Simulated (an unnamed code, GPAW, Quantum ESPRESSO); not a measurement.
# Angle-resolved view of monolayer SnO, part 7 of 7

How far below the vacuum do the levels of monolayer SnO lie, and where along the normal do they sit?

unnamed code, Quantum ESPRESSO 7.5 and GPAW 26.7.0; DFT, PBEsol, plane-wave PAW, default files, scalar-relativistic (the session's first sound run).

So far, ionisation potential, upper face (eV): step 2 (relaxation, PBEsol) 5.56; step 3 (layer-resolved bands, DOS and potential, PBEsol) 5.55; step 4 (with spin–orbit coupling, PBEsol spin-orbit) 5.56; step 6 (Quantum ESPRESSO: planar potential) 5.55.

### Step 9. The same cell in GPAW

This step: DFT, PBEsol, PAW datasets of GPAW, plane waves, scalar-relativistic (GPAW 26.7.0).

GPAW, with its own PAW datasets and plane waves, is a further check on the main run's cell.

Contents of run.py:

```python
import json
import numpy as np
from ase import Atoms
from ase.parallel import paropen
from gpaw import GPAW, PW, FermiDirac, Mixer, MixerDif, setup_paths

setup_paths.insert(0, '.')
atoms = Atoms(['Sn', 'O', 'O', 'Sn'],
              cell=[[3.750265, -0.251765, -0.0], [0.252001, 3.75025, -0.0], [-0.0, -0.0, 17.73552]],
              scaled_positions=[[0.014759, 0.014759, 0.567431], [1.014746, 0.514752, 0.500941], [0.514752, 1.014746, 0.500941], [0.514743, 0.514743, 0.43445]],
              pbc=(True, True, True))
params = dict(mode=PW(500),
              xc='PBEsol',
              kpts={'size': (8, 8, 1), 'gamma': True},
              occupations=FermiDirac(0.02),
              nbands=-8,
              maxiter=200,
              txt='gs.txt',
              mixer=Mixer(0.05, 8, 80))
atoms.calc = calc = GPAW(**params)
atoms.get_potential_energy()
ef = calc.get_fermi_level()
nk, ns = len(calc.get_ibz_k_points()), calc.get_number_of_spins()
out = dict(free=atoms.get_potential_energy(force_consistent=True), ef=ef, nel=calc.get_number_of_electrons(), cell=atoms.cell[:], frac=atoms.get_scaled_positions(wrap=False),
           eig=[[calc.get_eigenvalues(k, s) for k in range(nk)] for s in range(ns)], forces=atoms.get_forces(apply_constraint=False))
out['v'] = calc.get_electrostatic_potential().mean(axis=(0, 1))
out['site_potential'] = calc.get_atomic_electrostatic_potentials()
dos = calc.dos(shift_fermi_level=False)
e = ef + np.arange(-30, 12, 0.05)
out['e'], out['dos'] = e - ef, dos.raw_dos(e, width=0.12)
kpts = [[0.5, 0.0, 0.0], [0.458333, 0.0, 0.0], [0.416667, 0.0, 0.0], [0.375, 0.0, 0.0], ..., [0.027778, -0.027778, 0.0]]  # list cut here
bands = calc.fixed_density(kpts=kpts, symmetry='off', txt='bands.txt', convergence={'bands': -2})
out['band_e'] = [[bands.get_eigenvalues(k, s) for k in range(len(kpts))] for s in range(ns)]
bands.write('bands.gpw', mode='all')
with paropen('out.json', 'w') as f:
    json.dump(out, f, default=lambda a: a.tolist())
```

Started as:

```console
$ gpaw-setup -f PBEsol Sn > setup.log
$ gpaw-setup -f PBEsol O > setup.log
$ OMP_NUM_THREADS=1 mpirun -n 8 gpaw python run.py > run.log
```

Numbers of over 12 decimals in the logs are rounded to 6 here.

The log of the run:

```text
__  _  _
 | _ |_)|_||  |
 |__||  | ||/\| - 26.7.0

units:  Angstrom and eV
cores:  8
OpenMP: True

Versions:

Paths:

Git-hashes:

OMP_NUM_THREADS: 1

Environment variables:
  GPAW_CPUPY:          False
  GPAW_DEBUG:          False
  GPAW_MPI_BACKEND:    cgpaw
  GPAW_MPI_OPTIONS:    None
  GPAW_NO_C_EXTENSION: False
  GPAW_NO_GPU_MPI:     False
  GPAW_TRACE:          False
  GPAW_USE_GPUS:       False

Input parameters:
  mode=PW(ecut=500.0),
  kpts=MonkhorstPack(size=(8, 8, 1), gamma=True),
  maxiter=200,
  mixer=Pulay(name='pulay', nmaxold=8, beta=0.05, weight=80, sigma=0.015, g_ss=None),
  nbands=-8,
  occupations=Occupations(name='fermi-dirac', width=0.02, fixmagmom=False),
  xc=XC(name='PBEsol')

Diagonalizing LCAO Hamiltonian
Converting LCAO to pw mode

               O
       Sn
                  O
             Sn

Atoms  # Å, Bohr magnetons
|   | symbol |        x |        y |         z |    initial magnetic moments |
|---|--------|----------|----------|-----------|-----------------------------|
| 0 |     Sn | 0.059069 | 0.051634 | 10.063684 | ( 0.0000,  0.0000,  0.0000) |
| 1 |      O | 3.935284 | 1.674971 |  8.884449 | ( 0.0000,  0.0000,  0.0000) |
| 2 |      O | 2.186173 | 3.675955 |  8.884449 | ( 0.0000,  0.0000,  0.0000) |
| 3 |     Sn | 2.060138 | 1.800821 |  7.705197 | ( 0.0000,  0.0000,  0.0000) |

Unit cell  # Å
| periodic |         x |         y |         z |   lengths |    angles |
|----------|-----------|-----------|-----------|-----------|-----------|
|      yes |  3.750265 | -0.251765 | -0.000000 |  3.758706 | 90.000000 |
|      yes |  0.252001 |  3.750250 | -0.000000 |  3.758707 | 90.000000 |
|      yes | -0.000000 | -0.000000 | 17.735520 | 17.735520 | 89.996395 |

Number of symmetries: 1
Symmetry operations  # r_c * U_cc + t_c -> r_c
|   | kind |            matrix            |
|---|------|------------------------------|
| 0 |  E   |  1, 0, 0,  0, 1, 0,  0, 0, 1 |

BZ-sampling:
  Number of BZ points: 64
  Number of IBZ points: 34

  Monkhorst-Pack size: [8, 8, 1]
  Monkhorst-Pack shift: [0.0625, 0.0625, 0.0]

K-points  # in reciprocal-cell coordinates
|     |                                coordinates |     weight |
|-----|--------------------------------------------|------------|
|   0 | (  0.00000000,   0.00000000,   0.00000000) | 0.01562500 |
|   1 | (  0.00000000,   0.12500000,   0.00000000) | 0.03125000 |
|   2 | (  0.00000000,   0.25000000,   0.00000000) | 0.03125000 |
|   3 | (  0.00000000,   0.37500000,   0.00000000) | 0.03125000 |
|   4 | (  0.00000000,   0.50000000,   0.00000000) | 0.01562500 |
|   5 | (  0.12500000,  -0.37500000,   0.00000000) | 0.03125000 |
|   6 | (  0.12500000,  -0.25000000,   0.00000000) | 0.03125000 |
|   7 | (  0.12500000,  -0.12500000,   0.00000000) | 0.03125000 |
|   8 | (  0.12500000,   0.00000000,   0.00000000) | 0.03125000 |
|   9 | (  0.12500000,   0.12500000,   0.00000000) | 0.03125000 |
| ... |                                            |            |
|  33 | (  0.50000000,   0.50000000,   0.00000000) | 0.01562500 |

Plane wave coefficients: 6388
Cutoff: 500.0 eV

Spin-components: 1 (collinear spins)
Bands:           28
Projectors:      22
Spin-degeneracy: 2
Datatype:        complex128

  Storage: CPU
  Wave functions: 96_525_184 bytes (12_065_648 per core)
  Projectors: 82_735_872 bytes (10_341_984 per core)

Parallelization:
  kpt:    4
  domain: 2
  band:   1

Density:
  Valence electrons: 40.0
  Components: 1
  Grid points: [20 20 96]
  Charge: 0.0  # |e|

Potential:
  Grid points: [20 20 96]

species:
  Sn:
    name:    Tin
    Z:       50.0
    valence: 14
    core:    36
    charge:  0.0  # [|e|]
    compensation charges:
      type: gauss
      rc: 0.38  # [Å]
      lmax: 2
    cutoffs:
      filter: 2.23  # [Å]
      core: 2.35  # [Å]
    projectors
    | kind |    occ | energy [eV] | rcut [Å] |
    |------|--------|-------------|----------|
    |   5s |  2.000 |     -10.584 |    1.201 |
    |   5p |  2.000 |      -3.711 |    1.270 |
    |   4d | 10.000 |     -25.798 |    1.185 |
    |    s |        |      16.628 |    1.201 |
    |    p |        |      23.501 |    1.270 |
    |    d |        |       1.413 |    1.185 |

    Using partial waves for Sn as LCAO basis

  O:
    name:    Oxygen
    Z:       8.0
    valence: 6
    core:    2
    charge:  0.0  # [|e|]
    compensation charges:
      type: gauss
      rc: 0.21  # [Å]
      lmax: 2
    cutoffs:
      filter: 1.17  # [Å]
      core: 0.83  # [Å]
    projectors
    | kind |    occ | energy [eV] | rcut [Å] |
    |------|--------|-------------|----------|
    |   2s |  2.000 |     -23.808 |    0.688 |
    |   2p |  4.000 |      -8.972 |    0.598 |
    |    s |        |       3.404 |    0.688 |
    |    p |        |      18.239 |    0.598 |
    |    d |        |       0.000 |    0.619 |

    Using partial waves for O as LCAO basis

Reference energy: -339939.740564  # eV

eigensolver:
  PPCG
  Converge bands: occupied
  niter=2

density mixing:
  Pulay-Mixer
  Linear mixing parameters: 0.05
  Old densities: 8
  Fourier metric: weight=80, sigma=0.015

occupation numbers:
  Fermi-Dirac:
    width: 0.0200  # eV

poisson solver:
  ecut: 4000.0  # eV

xc functional:
  name: PBEsol with 2 nearest neighbor stencil

convergence criteria:
- Maximum [total energy] change in last 3 cyles: 0.0005 eV / valence electron
- Maximum integral of absolute [dens]ity change: 0.0001 electrons / valence electron
- Maximum integral of absolute [eigenst]ate change: 4e-08 eV^2 / valence electron
maximum number of iterations: 200

SCF iterations
|iter     |      energy | eigst |  dens |
|---------|-------------|-------|-------|
|iter:   1|  -26.979580 | +0.11 |       |
|iter:   2|  -26.023713 | -1.23 | -1.02 |
|iter:   3|  -24.065037 | -0.71 | -1.07 |
|iter:   4|  -24.009357 | -2.66 | -1.39 |
|iter:   5|  -23.929690 | -1.92 | -1.48 |
|iter:   6|  -23.923815 | -3.31 | -2.00 |
|iter:   7|  -23.921833c| -3.69 | -2.09 |
|iter:   8|  -23.921916c| -4.73 | -2.94 |
|iter:   9|  -23.921866c| -4.67 | -2.91 |
|iter:  10|  -23.921882c| -5.52 | -3.56 |
|iter:  11|  -23.921862c| -5.84 | -3.60 |
|iter:  12|  -23.921862c| -6.75 | -4.22c|
|iter:  13|  -23.921862c| -7.74c| -4.47c|

Converged in 13 steps
Energy contributions relative to reference atoms: (reference = -339939.740564)

Energy contributions:
  Kinetic:          28.131332
  Coulomb:         -26.811754
  Zero:             -0.158342
  External:          0.000000
  Xc:              -25.083099
  Entropy:          -0.000000
  Spinorbit:         0.000000
  ----------------------------
  Free energy:     -23.921862
  Extrapolated:    -23.921862

dipole moment: (-22.677298, -19.822814, 0.000012)  # |e|*Ang

Fermi level: -1.642
Eigenvalues  # (at kpt = [0.000, 0.000, 0.000])
| band index |      eig [eV] | occ [0-2] |
|------------|---------------|-----------|
|          0 |       -23.032 |     2.000 |
|        ... |               |           |
|         12 |        -9.656 |     2.000 |
|         13 |        -7.405 |     2.000 |
|         14 |        -7.405 |     2.000 |
|         15 |        -6.152 |     2.000 |
|         16 |        -4.688 |     2.000 |
|         17 |        -4.229 |     2.000 |
|         18 |        -4.228 |     2.000 |
|         19 |        -2.534 |     2.000 |
|         20 |         0.741 |     0.000 |
|         21 |         0.774 |     0.000 |
|         22 |         2.909 |     0.000 |
|         23 |         3.071 |     0.000 |
|         24 |         3.219 |     0.000 |
|         25 |         3.219 |     0.000 |
|         26 |         4.212 |     0.000 |
|         27 |         5.248 |     0.000 |

Gap: 2.990 eV
Transition (v -> c):
  (s=0, k=15, n=19, [0.25, -0.12, 0.00]) -> (s=0, k=21, n=20, [0.38, -0.38, 0.00])
Direct/indirect transitions are different
Direct gap: 3.276 eV
Transition at: (s=0, k=0, n=19, [0.00, 0.00, 0.00])

Forces  # eV/Ang
|        x |        y |        z |
|----------|----------|----------|
| -0.00027 | -0.00024 | -0.01338 |  # Sn   0
| -0.00159 | -0.00154 | -0.01855 |  # O    1
| -0.00175 | -0.00138 | -0.01856 |  # O    2
|  0.00004 |  0.00005 |  0.01413 |  # Sn   3

```

Numbers from this step:

```yaml
free_energy: -23.92 eV
fermi_energy: -1.642 eV
gap_on_the_k_mesh: 2.990 eV
ionisation_potential_upper_face: 5.564 eV
upper_vacuum_level_less_the_lowest_empty_level_kohn_sham_affinity: 2.575 eV
ionisation_potential_lower_face: 5.564 eV
```

A(k,E), total over k along the path and E. Zero: valence-band maximum.

Ten even steps from '0' (0.01 eV⁻¹) to '9' (3.70 eV⁻¹), each cell a mean:
```
015413655411744777887754720355
000432000146552100000025563200
002692000276103200000131059200
356215646610331332123312310674
520000142000013346664431000014
000000000000000000000000000000
000000000000000000000000000000
000000000000000000000000000000
000000000000000000000000000000
013333333334432000000023343333
731000010000001467776421000001
132000000000126778997763100000
001444666556762241013325765566
000245666542002200000130023466
014542100342022000000013024310
554100000001640000000003720000
962013434313213333333332131343
246661000362000345554310017310
003667777534333100000133343577
022000000012510000000000431000
620000000000020000000002000000
133100000000003000000031000000
```
Columns: k along the path (Å⁻¹) from 0 to 3.20 (not evenly spaced); rows upwards: E (eV) from -6.88 to 5.41.

Peaks of A(k,E) at the labelled points: for each region the eleven nearest the zero at most, each over 6 % of that point's highest, and the highest may be left out; weight and spread sum the levels within three half widths or 0.3 eV, so near peaks share levels. Peaks of the spectral function, the first 40 of 62 rows:

| point | weight on | E (eV) | A (1/eV) | weight near the peak | rms spread of levels (eV) |
| --- | --- | --- | --- | --- | --- |
| S | total | -6.2 | 7.96 | 2 | 0 |
| S | total | -3.96 | 8.206 | 2 | 0 |
| S | total | -3.5 | 8.206 | 2 | 0 |
| S | total | -0.52 | 7.967 | 2 | 0 |
| S | total | 3.16 | 7.957 | 2 | 0 |
| S | top | -6.2 | 1.549 | 0.39 | 0 |
| S | top | -3.96 | 1.008 | 0.25 | 0 |
| S | top | -3.5 | 0.389 | 0.09 | 0 |
| S | top | -0.52 | 2.794 | 0.702 | 0 |
| S | top | 3.16 | 3.117 | 0.784 | 0 |
| S | middle | -6.2 | 3.409 | 0.856 | 0 |
| S | middle | -3.96 | 4.513 | 1.086 | 0 |
| S | middle | -3.5 | 6.424 | 1.582 | 0 |
| S | middle | -0.52 | 1.943 | 0.487 | 0 |
| S | middle | 3.16 | 1.242 | 0.311 | 0 |
| Γ | total | -4.94 | 7.971 | 2 | 0 |
| Γ | total | -3.7 | 3.989 | 1 | 0 |
| Γ | total | -2.22 | 4.226 | 1 | 0 |
| Γ | total | -1.76 | 8.029 | 2 | 0 |
| Γ | total | -0.08 | 3.982 | 1 | 0 |
| Γ | total | 3.22 | 7.668 | 2 | 0.016 |
| Γ | total | 5.38 | 5.323 | 2 | 0.081 |
| Γ | top | -4.94 | 0.475 | 0.118 | 0 |
| Γ | top | -3.7 | 1.582 | 0.402 | 0 |
| Γ | top | -2.22 | 0.314 | 0.076 | 0 |
| Γ | top | -1.76 | 0.237 | 0.056 | 0 |
| Γ | top | -0.08 | 1.237 | 0.313 | 0 |
| Γ | top | 3.22 | 1.616 | 0.421 | 0.016 |
| Γ | middle | -4.94 | 5.966 | 1.5 | 0 |
| Γ | middle | -3.7 | 0.571 | 0.134 | 0 |
| Γ | middle | -2.22 | 2.444 | 0.564 | 0 |
| Γ | middle | -1.76 | 6.745 | 1.691 | 0 |
| Γ | middle | -0.08 | 1.082 | 0.269 | 0 |
| Γ | middle | 3.22 | 3.121 | 0.816 | 0.016 |
| N | total | -4.14 | 7.932 | 2 | 0 |
| N | total | -1.1 | 8.151 | 2 | 0 |
| N | total | -0.6 | 8.109 | 2 | 0 |
| N | total | 3.12 | 7.957 | 2 | 0 |
| N | total | 5.3 | 7.996 | 2 | 0 |
| N | top | -4.14 | 1.278 | 0.322 | 0 |

From the valence-band maximum. Planar mean, electrostatic potential against z:

z (Å), planar mean, electrostatic potential (eV) and a bar from the least value:
```
      0.0        5.6 ##############################
      0.5        5.6 ##############################
      1.0        5.6 ##############################
      1.5        5.6 ##############################
      2.0        5.6 ##############################
      2.5        5.6 ##############################
      3.0        5.6 ##############################
      3.5        5.6 ##############################
      4.0        5.6 ##############################
      4.5        5.6 ##############################
      5.0        5.5 ##############################
      5.5        5.4 ##############################
      6.0        5.0 #############################
      6.5        3.6 ###########################
      7.0       -0.9 ###################
      7.5      -10.0 ###
      8.0       -8.8 #####
      8.5       -5.0 ###########
      9.0      -10.8 #
      9.5       -4.9 ############
     10.0      -11.5 
     10.5       -5.7 ##########
     11.0        1.8 #######################
     11.5        4.5 ############################
     12.0        5.3 #############################
     12.5        5.5 ##############################
     13.0        5.5 ##############################
     13.5        5.6 ##############################
     14.0        5.6 ##############################
     14.5        5.6 ##############################
     15.0        5.6 ##############################
     15.5        5.6 ##############################
     16.0        5.6 ##############################
     16.5        5.6 ##############################
     17.0        5.6 ##############################
     17.5        5.6 ##############################
```

The DOS has structure finer than the step of the table below, so its rows give means over 0.5 eV, whole bins alone (the curve runs from -21.9 to 5.92 eV). Peaks (eV: height): -20.08: 59.8.

Table of DOS by E, zero at the valence-band maximum; means over each step:

E (eV), DOS (states/eV/cell) and a bar:
```
    -21.5        0.0 
    -21.0        0.1 
    -20.5        8.0 ########
    -20.0       31.7 ##############################
    -19.5        0.2 
    -19.0        0.3 
    -18.5        0.9 #
    -18.0        1.1 #
    -17.5        1.7 ##
    -17.0        2.4 ##
    -16.5        1.4 #
    -16.0        0.3 
    -15.5        0.0 
    -15.0        0.0 
    -14.5        0.0 
    -14.0        0.0 
    -13.5        0.0 
    -13.0        0.0 
    -12.5        0.0 
    -12.0        0.0 
    -11.5        0.0 
    -11.0        0.0 
    -10.5        0.0 
    -10.0        0.0 
     -9.5        0.0 
     -9.0        0.0 
     -8.5        0.0 
     -8.0        0.2 
     -7.5        1.5 #
     -7.0        2.6 ##
     -6.5        1.3 #
     -6.0        0.6 #
     -5.5        0.8 #
     -5.0        2.9 ###
     -4.5        2.5 ##
     -4.0        2.8 ###
     -3.5        2.0 ##
     -3.0        1.6 #
     -2.5        1.7 ##
     -2.0        2.2 ##
     -1.5        2.7 ###
     -1.0        1.9 ##
     -0.5        2.2 ##
      0.0        2.7 ###
      0.5        0.0 
      1.0        0.0 
      1.5        0.0 
      2.0        0.0 
      2.5        0.0 
      3.0        2.3 ##
      3.5        2.9 ###
      4.0        2.1 ##
      4.5        1.3 #
      5.0        1.6 #
      5.5        5.0 #####
```

Levels are drawn here with a half width of 0.08 eV, so heights of A(k,E) don't compare between steps with other widths.

### Step 10. Cross-check between programs

Each program ran the same cell and functional with its own potentials and basis. Levels are from each run's zero of energy.

| quantity | unnamed code | QE | GPAW |
| --- | --- | --- | --- |
| ionisation potential, upper face (eV) | 5.55 | 5.55 | 5.56 |
| level at S (eV) | -0.53 | -0.53 | -0.53 |
| level at S (eV) | -0.53 | -0.53 | -0.53 |
| level at S (eV) | 3.17 | 3.17 | 3.16 |
| level at S (eV) | 3.17 | 3.17 | 3.16 |
| level at Γ (eV) | -2.19 | -2.21 | -2.23 |
| level at Γ (eV) | -1.72 | -1.75 | -1.77 |
| level at Γ (eV) | -1.72 | -1.75 | -1.77 |
| level at Γ (eV) | -0.07 | -0.07 | -0.07 |
| level at N (eV) | -1.05 | -1.07 | -1.10 |
| level at N (eV) | -1.05 | -1.07 | -1.10 |
| level at N (eV) | -0.61 | -0.61 | -0.59 |
| level at N (eV) | -0.61 | -0.61 | -0.59 |

### Step 11. Results

* ionisation potential: 5.55 eV
* electron affinity (Kohn–Sham): 2.54 eV

**Reading.** The valence top of monolayer SnO lies 5.55 eV below the vacuum and the lowest empty level 2.54 eV without spin–orbit coupling (5.56 and 2.56 eV with it). The gap on the path is indirect, between two points on the line from P to Γ. At 21.2 eV the valence spectrum has its highest listed peaks within 10.8 eV at 0.1 eV (O 2p), 1.6 eV (O 2p), 2.7 eV (O 2p), 4.2 eV (O 2p) and 7.1 eV (O 2p). At 1486.7 eV the valence spectrum has its highest listed peaks within 13 eV at 0.1 eV (Sn 5s), 0.5 eV (Sn 5s), 1.1 eV (mixed, Sn 5s leading), 4.8 eV (mixed, Sn 5s leading) and 7.1 eV (Sn 5s), and the deeper Sn 4d line at 20.1 eV is higher still (without the spin–orbit splitting that a measurement shows). The shell named is the one with most of the intensity, cross sections included, not always the one with most states there. In the main run, from 1486.7 eV towards hard X-rays the Sn 5s share grows by 15 points, as its cross section falls more slowly with photon energy than those of the shells it gains on. With spin-orbit coupling on, the ionisation potential stays within 0.02 eV. The plane-wave programs agree on the ionisation potential, upper face to 0.01 eV. Over the 12 levels in this table, those of QE differ from the unnamed code's by 0.008 eV on average and 0.021 eV at most, matching each to the nearest level within 0.3 eV. Over the 12 levels in this table, those of GPAW differ from the unnamed code's by 0.023 eV on average and 0.047 eV at most, matching each to the nearest level within 0.3 eV. Semilocal functionals put filled localised shells such as Sn 4d too near the top of the filled states. The affinity uses the Kohn–Sham gap, which is too small, so the true affinity is lower and the true ionisation potential usually higher.

[Logs are printed without paths, hosts, clocks, repeated set-up lines and the standing remarks that a program may print on its own settings, such as how far it seeks lower states.]

[Hosts, paths, dates, database ids (printed as entryN), source tags and the programs' standing remarks are cut or masked in the printed files.]

[Maps of the electrostatic potential energy from the unnamed code leave out the sawtooth potential of an applied field or a dipole correction, so their vacuum need not be flat; work functions include it.]
